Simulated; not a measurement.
# EuNiGe3: easy axis and its convergence, part 2 of 2

Spin–orbit coupling ties the moments of EuNiGe3 to the lattice. Along which direction, and how strongly?

Plane-wave spin-polarised DFT; first run at LDA with U = 6 eV on Eu f; each input names its own settings.

So far: The structure; The magnetic state; Anisotropy on a 12×12×12 mesh.

## (3) Anisotropy on a 12×12×12 mesh (continued)

Level of this step: LDA with U = 6 eV on Eu f; plane-wave spin-polarised DFT, collinear, default PAW files, magnetocrystalline anisotropy from one run's states.

Force theorem, second variation; meV a cell from the first direction. Anisotropy, by row:

```
      x       y       z  energy (meV)  energy tetrahedra (meV)  beyond first order (meV)  spread (meV)  spread tetrahedra (meV)  on atom Eu1 (meV)  on atom Ni2 (meV)  on atom Ge3 (meV)  on atom Ge4 (meV)  on atom Ge5 (meV)
      0       0       1             0                        0                    0.1675             0                        0                  0                  0                  0                  0                  0
-0.7071  0.7071       0      -0.01983                 -0.04077                    0.1414       0.08102                    0.327           0.006636           0.007136            0.02276            0.02276           -0.07665
     -1       0       0      -0.01062                 -0.03392                    0.1404        0.0797                   0.3256            0.02173           0.007144            0.02914            0.01562           -0.07727
   -0.5     0.5  0.7071      -0.01074                 -0.01858                    0.1286       0.05162                   0.2282           0.002406           0.003401            0.01148            0.01148           -0.03854
```

Energies count from the first direction. The columns «spread» are the scatter between sub-meshes. A cell here is the cell of the run, with 5 atoms. «Beyond first order» is the run's estimate of what its approximation leaves out. The last columns give the parts found on single atoms, which need not add up to the whole.

The directions spread over 0.0198 meV a cell, the easiest of those tried, (-0.71, 0.71, 0.00), lying 90° from the conventional c axis. The largest of the run's measures of uncertainty (scatter between sub-meshes where computed, gap between the sums, terms beyond first order) is 0.327 meV.

## (4) Anisotropy on a 8×8×8 mesh

Differences of this size are sensitive to the sampling, so the pass is repeated on another mesh.

File input.yaml:

```yaml
crystal:
  lattice:
    - [-2.16576158, 2.16576158, 4.90647987]
    - [2.16576158, -2.16576158, 4.90647987]
    - [2.16576158, 2.16576158, -4.90647987]
  atoms:
    - { symbol: Eu, position: [0.00163299, 0.00163299, 0.0], spin: 6.9 }
    - { symbol: Ni, position: [0.34593768, 0.34593768, 0.0] }
    - { symbol: Ge, position: [0.24737291, 0.74737291, 0.5] }
    - { symbol: Ge, position: [0.74737291, 0.24737291, 0.5] }
    - { symbol: Ge, position: [0.58318451, 0.58318451, 0.0] }
magnetization:
  spin_polarized: true
kpoints:
  mp_grid: { grid: [12, 12, 12] }
hamiltonian:
  xc: lda
  hubbard: { sites: [{ species: Eu, l: f, u_eff: 6.0 }] }
scf:
  occupations: { method: fermi_dirac, width: 0.15 }
  lower_state_search: "off"
output:
  eigenstates:
    nscf_kmesh: { grid: [8, 8, 8] }
    top_band: c117
    magnetocrystalline_anisotropy: {}
checkpoint:
  read: ground.run
```

Launch:

```console
> dft run input.yaml --threads 4 --pin off --max-ram 8192MiB --backend cpu --events-out ev --progress --plain --runs-dir out
```

Numbers of over 12 decimals in the logs are rounded to 6 here.

Log:

```text
[...]
Crystal: 5 atoms, lattice volume = 92.056 Å³
Basis set: ecut = 420 eV, 1761 PW (Γ)
Bands: 52, of which v1, the nominal top of the filled ones, is band 39 counted from 1 (38 counted from 0)
Symmetry: 8 space group operations
[...]
k-points: 163 of 1728 (time reversal used)
[...]
SCF iter   2: F=-26988.870403 eV  HF=-26988.870403 eV  |F-HF|=6.74e-9  |Δ(HF+E_count)|=   1.15e-7  Δρ=1.49e-6 (↑1.46e-6 ↓1.49e-6)  dr2=6.06e-9  dr2_m=3.18e-11  M=6.964 μB ∫|m|=7.141 μB  ethr=1.04e-11  ⟨swp⟩=8.1  Hψ=72627  notcnv=0
SCF 1 converged in 2 iterations: F = -26988.870403 eV  dr2 = 6.06e-9
[...]
Magnetocrystalline anisotropy: 0 of 59 k-points coupled
Magnetocrystalline anisotropy: 43 of 59 k-points coupled
Magnetocrystalline anisotropy: 59 of 59 k-points coupled
[...]
SCF converged after 2 iterations
Magnetization: 6.9639 μB (41.9820 up, 35.0180 down)
Absolute magnetization: 7.1406 μB (∫|ρ↑−ρ↓|, with the PAW one-centre terms)
[...]
Per-site moments (μB) at R_I (Å): [(6.874058, 1.305839), (-0.028137, 0.960339), (-0.011187, 0.978419), (-0.011187, 0.978419), (-0.00957706, 0.960339)]
Free energy (F): -26988.870403 eV
[...]
Internal energy: -26988.744383 eV  (E = F + TS)
E sigma→0 (E₀):  -26988.807393 eV
Entropy (-TS):   -0.126020 eV (-25.204 meV/atom)
Fermi energy:    12.886407 eV
[...]
--- Band table (eV; the first three rows and the last of 326) ---
  k-point 0 ↑: bands = [... 35 lower, 10.9724, 11.0760, 11.1557, 11.2065, 11.3937, 11.3937, 13.1030, 13.4396, ... 9 higher]
  k-point 1 ↑: bands = [... 35 lower, 10.9716, 11.0325, 11.1588, 11.1733, 11.4800, 11.5454, 12.5752, 12.6738, ... 9 higher]
  k-point 2 ↑: bands = [... 35 lower, 10.9671, 11.0208, 11.1469, 11.1995, 11.5333, 11.6701, 11.7045, 12.6240, ... 9 higher]
  k-point 162 ↓: bands = [... 35 lower, 14.6708, 14.6708, 15.1204, 15.5816, 16.0498, 16.0498, 16.1766, 17.0886, ... 9 higher]
Occupation matrices written to <dir>
```

Elapsed: 4.1 min, on 4 threads of Arm Neoverse N1, shared host; peak memory 1.7 GiB; 16 min of CPU time.

Numbers from this step:

```
free energy                     : -26988.8704 eV
magnetization                   : 6.964 μB
symmetry operations             : 8
final state                     : ferromagnetic
electrons in the Hubbard shells : 6.957 electrons
kernel scale                    : 1.003
Goldstone residual              : 0.005598
uniaxial constants K1, K2       : -0.01914, 0.008680 meV
K1, K2 by tetrahedra            : 0.02376, 0.02929 meV
```

Force theorem, second variation; meV a cell from the first direction. Anisotropy, by row:

```csv
x,y,z,energy (meV),energy tetrahedra (meV),beyond first order (meV),spread (meV),spread tetrahedra (meV),on atom Eu1 (meV),on atom Ni2 (meV),on atom Ge3 (meV),on atom Ge4 (meV),on atom Ge5 (meV)
0,0,1,0,0,0.1664,0,0,0,0,0,0,0
-0.7071,0.7071,0,-0.01517,0.04955,0.1408,0.3224,1.058,0.007329,0.007823,0.02237,0.02237,-0.07235
-1,0,0,-0.005749,0.05654,0.1398,0.2763,0.9929,0.02269,0.007846,0.02798,0.01604,-0.07301
-0.5,0.5,0.7071,-0.008577,0.01833,0.1284,0.2137,0.5892,0.002542,0.003773,0.01125,0.01125,-0.03641
```

The directions spread over 0.0152 meV a cell, the easiest of those tried, (-0.71, 0.71, 0.00), lying 90° from the conventional c axis. The largest of the run's measures of uncertainty (scatter between sub-meshes where computed, gap between the sums, terms beyond first order) is 1.06 meV.

## (5) Convergence

```csv
mesh,range of energies (meV a cell),"easiest, from c (°)",time
8×8×8,0.0152,90,4.1 min
12×12×12,0.0198,90,9.2 min
```

## (6) Outcome

```yaml
spread_of_the_directions_energies: 0.0198 meV a cell
largest_measure_of_uncertainty: 0.327 meV
```

**Reading.** The easy direction is not determined: the directions spread over 0.0198 meV a cell, while its error estimate, its scatter between sub-meshes or the gap between its two sums reaches 0.327 meV. Between the last two meshes the direction of the smeared sum stays and the size goes from 0.0152 to 0.0198 meV, so the size is not converged. The sum by tetrahedra picks another easy direction than the smeared sum on 8×8×8.

Caveats: The dipole–dipole energy is not included. The cell is a computed entry of a database, at its computed volume; whether it is the phase that this substance takes at low temperature was not checked, so the results belong to this structure alone. The 4f shell is half filled, so it carries no orbital moment to first order.

[Logs and program files are shortened in this print: banners, set-up blocks, solver, clock and traceback lines can be left out without a mark of their own.]

[Logs are printed without paths, hosts, clocks, repeated set-up lines and the standing remarks that a program may print on its own settings, such as how far it seeks lower states.]

[Hosts, paths, dates, database ids (printed as entryN), source tags and the programs' standing remarks are cut or masked in the printed files.]

[Where a cell is said to come from a database of computed structures, the database is the Materials Project.]
